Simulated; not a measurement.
# Angle-resolved view of the (100) face of hcp Mg (12-atom slab)

Aim: the bands that angle-resolved photoemission would see on the (100) face of hcp Mg (12-atom slab), and the vacuum level.

Main program and level: unnamed code; DFT, PBEsol, plane-wave PAW, default files, scalar-relativistic.

### 1. Set-up

Symmetry: P6_3/mmc, No. 194, hexagonal system. The conventional cell has a = 3.209 Å, b = 3.209 Å, c = 5.210 Å, α = 90.00°, β = 90.00°, γ = 120.00°. Nearest to Mg lie 12 Mg at 3.20 to 3.21 Å.

### 2. The crystal that the slab is cut from

The crystal itself, as given and without relaxation, is the reference for what the surface changes.

Contents of input.yaml:

```yaml
crystal:
  lattice:
    - [3.2093, 0.0, 0.0]
    - [-1.60465, 2.7793353284, 0.0]
    - [0.0, 0.0, 5.2103]
  atoms:
    - { symbol: Mg, position: [0.6666666667, 0.3333333333, 0.75] }
    - { symbol: Mg, position: [0.3333333333, 0.6666666667, 0.25] }
kpoints:
  mp_grid: { grid: [18, 18, 8] }
scf:
  occupations: { method: fermi_dirac, width: 0.05 }
  n_extra_bands: 12
hamiltonian:
  xc: pbesol
  pseudopotentials: { kind: paw }
output:
  forces: true
  stress: true
  efg: { contact_densities: true }
  dos:
    projected: true
    de: 0.05
    e_range: [-30, 12]
    nscf_kmesh: { grid: [18, 18, 12] }
```

The run is started by

```bash
$ dft run input.yaml --threads 4 --pin off --max-ram 12288MiB --backend cpu --events-out ev --progress --plain --runs-dir out
```

Numbers of over 12 decimals in the logs are rounded to 6 here.

What it wrote:

```text
scf.n_extra_bands = 12 over 10 filled bands (N_el = 20.0): the run solves 22 bands
Engine: dft, aarch64-unknown-linux-gnu
Pseudopotentials: kind: paw
Pseudopotential: Mg, paw, valence charge 10, recommended cutoff 420 eV (normal), Mg.paw
Functional definition: PBEsol
  exchange = pbesol_x
  correlation = pbesol_c
Crystal: 2 atoms, lattice volume = 46.474 Å³
Basis set: ecut = 420 eV, 941 PW (Γ), exchange–correlation on 48×48×72 points (8 copies of the dense FFT grid, shifted against one another)
Bands: 22, of which v1, the nominal top of the filled ones, is band 10 counted from 1 (9 counted from 0)
Symmetry: 24 space group operations
Space group: P63/mmc (ITA 194), of the structure as read, at distance tolerance 3.6e-5 Å
k-points: 185 of 2592
Non-local potential: Mg, projectors of the file, l = 0: 3, l = 1: 2, l = 2: 1
PAW form: soft (Blöchl's): semilocal exchange-correlation on the pseudo side does not see the compensation charge
PAW frozen core: Mg, regenerated for the run's functional, and the local potential with it (the file was generated under x = pbe(κ = 0.804, μ = 0.219515), c = pbe(β = 0.066725))
PAW one-centre angular grid: Mg, 110 points (default); XC on 64 Gauss nodes
Initial density: superposition of atomic densities (neutral atoms: chi_scale 0, normalization atom), corrected by the library's trained network
Initial wavefunctions: pseudopotential atomic-orbital guess
Functional: x = pbesol(κ = 0.804, μ = 0.123457), c = pbesol(β = 0.046)
SCF iter   1: F=—  HF=-3824.101691 eV  |F-HF|=—  |Δ(HF+E_count)|=         —  Δρ=1.92e-3  dr2=8.47e-4  ethr=1.77e-3  ⟨swp⟩=5.4  Hψ=18590  notcnv=0  defer=586
preconditioner: auto → none  [metal: Δε(μ)=0.010 eV  Ē_g=12.557 eV  σ=0.050 eV  W_gap=0.05  n_scr=8 (ndim 8)  ℏωp=10.9 eV  f_vac=0.000  D(μ)=0.95/eV (n_scr^D=2)  sad-step TF]
SCF iter   2: F=—  HF=-3824.100830 eV  |F-HF|=—  |Δ(HF+E_count)|=   8.61e-4  Δρ=8.94e-4  dr2=2.54e-4  ethr=4.23e-6  ⟨swp⟩=2.8  Hψ=7541  notcnv=0  defer=672
SCF iter   3: F=—  HF=-3824.100737 eV  |F-HF|=—  |Δ(HF+E_count)|=   9.29e-5  Δρ=1.40e-4  dr2=7.92e-6  ethr=1.27e-6  ⟨swp⟩=2.1  Hψ=4897  notcnv=0  defer=672
SCF iter   4: F=—  HF=-3824.100742 eV  |F-HF|=—  |Δ(HF+E_count)|=   4.88e-6  Δρ=4.99e-5  dr2=5.24e-7  ethr=3.96e-8  ⟨swp⟩=2.0  Hψ=4944  notcnv=0  defer=672
iter 5 did not close the SCF: its close was put off for the readings that it lacked (scf_convergence_deferred on its scf_iter line)
SCF iter   5: F=-3824.100741 eV  HF=-3824.100741 eV  |F-HF|=3.78e-8  |Δ(HF+E_count)|=   5.67e-7  Δρ=1.05e-5  dr2=2.64e-8  ethr=2.62e-9  ⟨swp⟩=2.0  Hψ=5036  notcnv=0  defer=672
SCF iter   6: F=-3824.100741 eV  HF=-3824.100741 eV  |F-HF|=1.63e-10  |Δ(HF+E_count)|=   2.32e-8  Δρ=6.92e-7  dr2=1.14e-10  ethr=1.32e-10  ⟨swp⟩=6.3  Hψ=15815  notcnv=0
SCF 1 converged in 6 iterations: F = -3824.100741 eV  dr2 = 1.14e-10
  greatest PAW one-centre occupation: 1.000 electrons in one spin orbital (limit 2), on the Mg atom at site 1 (counted from 0), in its partial waves of l = 0
NSCF: frozen V_eff on 259 k-points
SCF converged after 6 iterations
Free energy (F): -3824.100741 eV
Harris-Foulkes:  -3824.100741 eV  (|F-HF|=1.63e-10)
Internal energy: -3824.093247 eV  (E = F + TS)
E sigma→0 (E₀):  -3824.096994 eV
Entropy (-TS):   -0.007494 eV (-3.747 meV/atom)
Fermi energy:    5.510912 eV
--- Per-component energies (eV) ---
  E_band       = -714.696854
  E_kinetic    = 149.523385
  E_local      = -3250.409120  (includes V_loc(G=0)·N_el)
  E_nonlocal   = 192.721901
  E_hartree    = 1160.117165
  E_xc         = -56.090955
  E_vxc        = -72.715055  (∫ρ·V_xc dr)
  E_paw        = -562.681519  (= ΣΔE_a)
  E_vpaw       = -54.052899  (= ΣTr[D̂ρ^β])
  E_aug_tail   = -0.000006  (compensation charges beyond the density's cutoff)
  E_ewald      = -1457.391822
  E_core_change = 0.117725  (= ΣΔE_core)
  E_smearing   = -0.007494  (= −TS)
  E_closure    = 0.000000  (closes the sum)
  Σ components = -3824.100741   (vs F -3824.100741, Δ=0.00e0)
--- Forces (eV/Å), atoms counted from 1 ---
  atom   1  Mg     0.00000000    -0.00000000     0.00000000
  atom   2  Mg     0.00000000     0.00000000     0.00000000
  max |Σ_I F_I| component: 4.63e-18 eV/Å
--- Stress (GPa, compression-positive) ---
       -0.958282       0.000000       0.000000
        0.000000      -0.958282       0.000000
        0.000000       0.000000      -1.448165
  P = ⅓ Tr σ = -1.1216 GPa (-11.216 kbar)
--- PAW observables at the nuclei: V_zz in 10²¹ V/m², potentials from the cell's mean, atoms counted from 1 ---
  atom   1  Mg V_zz =    +0.086347   η = 0.0000   by run symmetry: allowed
            electrostatic potential = -1098.205691 V   contact ρ = 7766.179173 e/Å³
  atom   2  Mg V_zz =    +0.086347   η = 0.0000   by run symmetry: allowed
            electrostatic potential = -1098.205691 V   contact ρ = 7766.179173 e/Å³
--- Band table (eV; the first three rows and the last of 185) ---
  k-point 0: bands = [... 6 lower, -37.0878, -37.0878, -1.3690, 3.8476, 4.2670, 16.3723, 16.3723, 16.4587, ... 8 higher]
  k-point 1: bands = [... 6 lower, -37.0880, -37.0880, -1.2819, 2.7948, 5.4703, 16.3488, 16.4418, 16.4418, ... 8 higher]
  k-point 2: bands = [... 6 lower, -37.0885, -37.0885, -1.0212, 1.7117, 7.0046, 14.4474, 16.6429, 16.6429, ... 8 higher]
  k-point 184: bands = [... 6 lower, -37.0950, -37.0950, 5.7151, 5.7151, 6.1828, 6.1828, 7.0224, 7.0224, ... 8 higher]
```

It took 4 s on 4 threads of Arm Neoverse V1, shared host; peak memory 0.43 GiB; 14 s of CPU time.

In the SCF lines HF is the Harris–Foulkes energy and dr2 the Hartree energy of the density residual, in eV; the loop may stop once dr2 is under the threshold and the program's other checks hold. Hψ counts applications of the Hamiltonian.

This step gave:

* free energy: -3824.1007 eV
* energy at zero smearing: -3824.0970 eV
* smearing term TS: 0.007494 eV
* Fermi energy: 5.511 eV
* symmetry operations: 24
* pressure: -1.122 GPa
* zero of energy: Fermi level
* share of occupied states in no projected shell: 0.2749 of the occupied states in the window
* DOS at the Fermi level: 0.7794 states/eV/cell

The DOS has structure finer than the step of the table below, so its rows give means over 1 eV, whole bins alone (the curve runs from -8.32 to 12.0 eV). Peaks (eV: height): total -1.1: 0.965, 0.7: 1.08, 10.9: 1.57; Mg 3s -2.4: 0.589, 0.7: 0.355, 2.1: 0.208; Mg 3p* 10.9: 1.56.

* holds the states left over by the projection beside any projected weight of its own. DOS against E, zero at the Fermi level; means over each step; values in states/eV/cell:

```csv
E (eV),total,Mg 3s,Mg 3p*
-7,0.0412,0.0412,2.6e-5
-6,0.286,0.285,8.7e-4
-5,0.435,0.430,0.00584
-4,0.550,0.526,0.0247
-3,0.653,0.571,0.0813
-2,0.757,0.530,0.227
-1,0.869,0.371,0.498
0,0.768,0.278,0.490
1,1.02,0.262,0.761
2,0.974,0.172,0.802
3,1.08,0.147,0.934
4,1.13,0.0875,1.04
5,1.11,0.0629,1.05
6,1.22,0.0749,1.15
7,1.33,0.0485,1.28
8,1.31,0.0269,1.29
9,1.41,0.0257,1.38
10,1.46,0.0166,1.45
11,1.40,0.00942,1.39
```

This run's widths, added to any smearing of the DOS itself: Gaussian 0.35 eV, Lorentzian 0.1 eV plus 0.05 an eV of depth. Intensity against binding energy, zero at the Fermi level; values in % of the maximum within 13 eV:

| binding energy (eV) | 21.2 eV | 40.8 eV | 60 eV | 1486.7 eV | 5950 eV |
| --- | --- | --- | --- | --- | --- |
| -1.0 | 1.75 | 1.99 | 2.02 | 1.71 | 1.68 |
| -0.5 | 3.33 | 4.02 | 4.15 | 3.20 | 3.11 |
| 0.0 | 29.6 | 40.2 | 42.6 | 27.7 | 26.3 |
| 0.5 | 55.3 | 74.9 | 79.3 | 51.7 | 49.1 |
| 1.0 | 73.9 | 92.3 | 96.1 | 70.5 | 68.0 |
| 1.5 | 86.4 | 96.9 | 98.4 | 84.5 | 83.0 |
| 2.0 | 94.5 | 98.0 | 97.6 | 93.8 | 93.2 |
| 2.5 | 99.9 | 99.1 | 97.5 | 100.0 | 100.0 |
| 3.0 | 98.1 | 94.7 | 92.5 | 98.6 | 98.9 |
| 3.5 | 94.4 | 89.7 | 87.1 | 95.1 | 95.6 |
| 4.0 | 88.5 | 83.2 | 80.5 | 89.3 | 89.9 |
| 4.5 | 80.6 | 75.3 | 72.8 | 81.4 | 82.0 |
| 5.0 | 71.1 | 66.2 | 63.9 | 71.9 | 72.4 |
| 5.5 | 59.8 | 55.6 | 53.6 | 60.5 | 61.0 |
| 6.0 | 46.2 | 42.9 | 41.4 | 46.8 | 47.1 |
| 6.5 | 28.4 | 26.4 | 25.4 | 28.7 | 29.0 |
| 7.0 | 9.61 | 8.95 | 8.64 | 9.71 | 9.79 |
| 7.5 | 3.65 | 3.42 | 3.31 | 3.68 | 3.71 |
| 8.0 | 2.14 | 2.02 | 1.96 | 2.16 | 2.18 |

Recipe: projected DOS times atomic cross section and asymmetry factor (linear light, 10° from the polarisation), occupied states only, Fermi edge at 20 K, a Lorentzian width of 0.1 eV growing by 0.05 eV per eV of binding energy, and a resolution of 0.35 eV. Curves are cut 10 eV under the photon energy, above any shell that the free atom's threshold puts out of reach, or at the lower edge of the window: 8.3 eV at 21.2 eV, 8.3 eV at 40.8 eV, 8.3 eV at 60 eV, 8.3 eV at 1486.7 eV and 8.3 eV at 5950 eV. Matrix elements of the solid and inelastic losses aren't modelled, nor non-dipole terms, which matter above 3 keV.

How the area divides among the shells (%):

```csv
shell,21.2 eV,40.8 eV,60 eV,1486.7 eV,5950 eV
Mg 3s,96.6,87.0,84.4,98.4,99.7
Mg 3p*,3.4,13.0,15.6,1.6,0.3
```

Cross sections used, in Mb an electron:

```
 shell  21.2 eV  40.8 eV  60 eV  1486.7 eV  5950 eV
 Mg 3s     0.12    0.085  0.058     1.8e-4   4.8e-6
Mg 3p*    0.039    0.047  0.035     1.3e-5   9.1e-8
```

At the Fermi level the DOS is 0.78 states/eV a cell.

### 3. Relaxing the atoms

System of this step: Mg. The cell holds 12 atoms: 12 Mg. Its edges and angles: a = 3.209 Å, b = 5.210 Å, c = 30.823 Å, α = 90.0°, β = 90.0°, γ = 90.0°. It derives from Mg. How the cell was made: stoichiometric; both faces alike. Regions: L1, 1 atom (1 Mg); L2, 1 atom (1 Mg); L3, 1 atom (1 Mg); mid, 2 atoms (2 Mg); rest, 7 atoms (7 Mg). Vacuum lies along c.

Levels and vacuum steps follow bond lengths, so the atoms are relaxed first. 4 atoms are held to stand for the bulk.

Contents of input.yaml:

```yaml
crystal:
  lattice:
    - [3.2093, 0.0, 0.0]
    - [0.0, 5.2103, 0.0]
    - [0.0, 0.0, 30.8231217514]
  atoms:
    - { symbol: Mg, position: [0.0, 0.25, 0.740454583] }
    - { symbol: Mg, position: [0.5, 0.75, 0.71039776] }
    - { symbol: Mg, position: [0.5, 0.25, 0.650284114] }
    - { symbol: Mg, position: [0.0, 0.75, 0.620227291] }
    - { symbol: Mg, position: [0.0, 0.25, 0.560113646] }
    - { symbol: Mg, position: [0.5, 0.75, 0.530056823] }
    - { symbol: Mg, position: [0.5, 0.25, 0.469943177] }
    - { symbol: Mg, position: [0.0, 0.75, 0.439886354] }
    - { symbol: Mg, position: [0.0, 0.25, 0.379772709] }
    - { symbol: Mg, position: [0.5, 0.75, 0.349715886] }
    - { symbol: Mg, position: [0.5, 0.25, 0.28960224] }
    - { symbol: Mg, position: [0.0, 0.75, 0.259545417] }
kpoints:
  mp_grid: { grid: [10, 6, 1] }
scf:
  occupations: { method: fermi_dirac, width: 0.05 }
  n_extra_bands: 11
hamiltonian:
  xc: pbesol
  pseudopotentials: { kind: paw }
output:
  forces: true
  write_potential: true
  volumetric_format: []
relax:
  f_tol: 0.03
  max_steps: 45
  constraints: [{ sites: [4, 5, 6, 7] }]
```

What it wrote:

```text
[...]
Crystal: 12 atoms, lattice volume = 515.406 Å³
Basis set: ecut = 420 eV, 10141 PW (Γ), exchange–correlation on 48×72×432 points (8 copies of the dense FFT grid, shifted against one another)
Bands: 71, of which v1, the nominal top of the filled ones, is band 60 counted from 1 (59 counted from 0)
Symmetry: 8 space group operations
[...]
k-points: 24 of 60
[...]
SCF iter   1: F=—  HF=-22943.151262 eV  |F-HF|=—  |Δ(HF+E_count)|=         —  Δρ=1.46e-3  dr2=4.24e-2  ethr=1.77e-3  ⟨swp⟩=13.8  Hψ=8450  notcnv=0  defer=12
[...]
SCF iter   6: F=-22943.147940 eV  HF=-22943.147940 eV  |F-HF|=9.38e-9  |Δ(HF+E_count)|=   1.28e-7  Δρ=9.61e-7  dr2=1.17e-8  ethr=1.92e-10  ⟨swp⟩=8.0  Hψ=10109  notcnv=0
SCF 1 converged in 6 iterations: F = -22943.147940 eV  dr2 = 1.17e-8
[...]
relax step   1: F+E_penalty+E_count = -22943.14794024 eV  Δ(F+E_penalty+E_count) = +0.000e0 eV  max|allowed force component| = 1.301e-1 eV/Å  Δτ_max = 0.0000 Å  (6 SCF iters, dr2 threshold 2.25e-5 eV, accepted)
[...]
iter 1 solved again at ethr=3.12e-6 eV; its pass at ethr=3.10e-3 eV (dr2=3.75e-3 eV) is discarded
[...]
SCF iter   4: F=-22943.170881 eV  HF=-22943.170882 eV  |F-HF|=2.47e-7  |Δ(HF+E_count)|=   8.73e-6  Δρ=1.09e-5  dr2=8.55e-7  ethr=8.81e-10  ⟨swp⟩=9.9  Hψ=12035  notcnv=0
SCF 2 converged in 4 iterations: F = -22943.170881 eV  dr2 = 8.55e-7
relax step   2: F+E_penalty+E_count = -22943.17088126 eV  Δ(F+E_penalty+E_count) = -2.294e-2 eV  max|allowed force component| = 6.830e-2 eV/Å  Δτ_max = 0.0766 Å  (4 SCF iters, dr2 threshold 1.06e-6 eV, accepted)
SCF iter   1: F=—  HF=-22943.177725 eV  |F-HF|=—  |Δ(HF+E_count)|=         —  Δρ=5.40e-4  dr2=3.03e-3  ethr=2.14e-5  ⟨swp⟩=6.0  Hψ=5322  notcnv=0  defer=51
[...]
SCF iter   5: F=-22943.177928 eV  HF=-22943.177928 eV  |F-HF|=3.03e-8  |Δ(HF+E_count)|=   2.36e-7  Δρ=2.76e-6  dr2=9.47e-8  ethr=8.33e-11  ⟨swp⟩=10.8  Hψ=11729  notcnv=0
SCF 3 converged in 5 iterations: F = -22943.177928 eV  dr2 = 9.47e-8
relax step   3: F+E_penalty+E_count = -22943.17792821 eV  Δ(F+E_penalty+E_count) = -7.047e-3 eV  max|allowed force component| = 1.854e-2 eV/Å  Δτ_max = 0.0733 Å  (5 SCF iters, accepted)
NSCF: frozen V_eff on 24 k-points
the band table was solved once a step of the walk had ended and its energy, with any forces and stress, was formed, with the checks that follow a solve (9110 applications of the Hamiltonian). They found nothing against the state; the energy, forces and stress were not computed again (output.eigenvalues in the input reference)
WARN: The output density's exchange-correlation potential varies sharply where the density is thin. Do not read a vacuum level from v_tot or v_xc, or from such a field of the output density. On a cell that repeats whose density bears no net charge and no dipole along the vacuum's axis use v_es (v_loc + v_h of the components); under efield.dipole_correction with no amplitude use v_es + v_field, which holds any externa [...]
SCF converged after 5 iterations
Free energy (F): -22943.177928 eV
[...]
Internal energy: -22943.134810 eV  (E = F + TS)
E sigma→0 (E₀):  -22943.156369 eV
Entropy (-TS):   -0.043118 eV (-3.593 meV/atom)
Fermi energy:    1.343628 eV
[...]
--- Forces (eV/Å), atoms counted from 1 ---
  atom   1  Mg    -0.00000000    -0.00000000     0.00965815
  atom   2  Mg    -0.00000000     0.00000000     0.00019445
  atom   3  Mg     0.00000000    -0.00000000    -0.01854293
  atom   4  Mg    -0.00000000    -0.00000000     0.00637375
  atom   5  Mg     0.00000000    -0.00000000    -0.07577625
  atom   6  Mg    -0.00000000    -0.00000000     0.05370138
  atom   7  Mg     0.00000000     0.00000000    -0.05370138
  atom   8  Mg    -0.00000000     0.00000000     0.07577625
  atom   9  Mg     0.00000000     0.00000000    -0.00637375
  atom  10  Mg    -0.00000000     0.00000000     0.01854293
  atom  11  Mg     0.00000000    -0.00000000    -0.00019445
  atom  12  Mg     0.00000000     0.00000000    -0.00965815
  max |Σ_I F_I| component: 5.20e-18 eV/Å
--- Band table (eV; the first three rows and the last of 24) ---
  k-point 0: bands = [... 56 lower, 0.0636, 0.1890, 0.5400, 0.5946, 0.9826, 1.1903, 1.3228, 1.8562, ... 7 higher]
  k-point 1: bands = [... 56 lower, -0.7627, -0.1762, 0.0589, 0.9269, 1.2314, 1.8806, 2.0172, 2.2001, ... 7 higher]
  k-point 2: bands = [... 56 lower, -1.3033, -0.9701, -0.2970, 0.3142, 0.8336, 1.4837, 2.2975, 2.9764, ... 7 higher]
  k-point 23: bands = [... 56 lower, 0.1865, 0.1865, 0.3734, 0.3734, 1.2510, 1.2510, 1.2641, 1.2641, ... 7 higher]
--- Relaxed structure (3 steps of the walk, 3 accepted, 0 SCFs on fresh bases) ---
  F+E_penalty+E_count = -22943.17792821 eV   max|allowed force component| = 1.854e-2 eV/Å
  atoms:
    - { symbol: Mg, position: [2.5926584143934377e-18, 0.250000, 0.735592] }
    - { symbol: Mg, position: [0.5, 0.750000, 0.712265] }
    - { symbol: Mg, position: [0.5, 0.250000, 0.648360] }
    - { symbol: Mg, position: [-5.198221173068954e-19, 0.750000, 0.621202] }
    - { symbol: Mg, position: [0.0, 0.250000, 0.560114] }
    - { symbol: Mg, position: [0.5, 0.750000, 0.530056823] }
    - { symbol: Mg, position: [0.5, 0.250000, 0.469943] }
    - { symbol: Mg, position: [0.0, 0.750000, 0.439886] }
    - { symbol: Mg, position: [5.198221173068955e-19, 0.250000, 0.378798] }
    - { symbol: Mg, position: [0.5, 0.750000, 0.351640] }
    - { symbol: Mg, position: [0.5, 0.250000, 0.287735] }
    - { symbol: Mg, position: [-2.5926584143934366e-18, 0.750000, 0.264408] }
```

Run time: 35 s. Hardware: 4 threads; peak memory 1.3 GiB; 2.3 min of CPU time.

Step by step:

```
step  energy less that of the first step (eV)  largest force component (eV/Å)
   1                                   0.0000                          0.1301
   2                                  -0.0229                          0.0683
   3                                  -0.0300                          0.0185
```

Forces are held to the 8 operations that the run works with; a distortion that breaks them can't arise in this run.

The atoms that moved most (Å):

```
atom     dx     dy      dz  length
Mg12  0.000  0.000   0.150   0.150
 Mg1  0.000  0.000  -0.150   0.150
Mg10  0.000  0.000   0.059   0.059
 Mg3  0.000  0.000  -0.059   0.059
 Mg2  0.000  0.000   0.058   0.058
Mg11  0.000  0.000  -0.058   0.058
 Mg4  0.000  0.000   0.030   0.030
 Mg9  0.000  0.000  -0.030   0.030
```

The relaxed structure:

```cif
data_structure
_symmetry_space_group_name_H-M 'P 1'
_symmetry_Int_Tables_number 1
_cell_length_a 3.2093
_cell_length_b 5.2103
_cell_length_c 30.8231
_cell_angle_alpha 90.000
_cell_angle_beta 90.000
_cell_angle_gamma 90.000
_cell_volume 515.41
loop_
_atom_site_label
_atom_site_type_symbol
_atom_site_fract_x
_atom_site_fract_y
_atom_site_fract_z
_atom_site_occupancy
Mg1 Mg 0.00000 0.25000 0.73559 1
Mg2 Mg 0.50000 0.75000 0.71226 1
Mg3 Mg 0.50000 0.25000 0.64836 1
Mg4 Mg 0.00000 0.75000 0.62120 1
Mg5 Mg 0.00000 0.25000 0.56011 1
Mg6 Mg 0.50000 0.75000 0.53006 1
Mg7 Mg 0.50000 0.25000 0.46994 1
Mg8 Mg 0.00000 0.75000 0.43989 1
Mg9 Mg 0.00000 0.25000 0.37880 1
Mg10 Mg 0.50000 0.75000 0.35164 1
Mg11 Mg 0.50000 0.25000 0.28774 1
Mg12 Mg 0.00000 0.75000 0.26441 1
```

Numbers from this step:

```yaml
free_energy: -22943.1779 eV
energy_at_zero_smearing: -22943.1564 eV
smearing_term_ts: 0.04312 eV
fermi_energy: 1.344 eV
symmetry_operations: 8
work_function_upper_face: 3.676 eV
work_function_lower_face: 3.676 eV
```

The relaxation ends 2.5 meV an atom lower, with a largest force component of 0.019 eV/Å on the free atoms.

(Part 1 of 3 ends here.)

[Logs are printed without paths, hosts, clocks, repeated set-up lines and the standing remarks that a program may print on its own settings, such as how far it seeks lower states.]

[Hosts, paths, dates, database ids (printed as entryN), source tags and the programs' standing remarks are cut or masked in the printed files.]

[Maps of the electrostatic potential energy from the program leave out the sawtooth potential of an applied field or a dipole correction, so their vacuum need not be flat; work functions include it.]
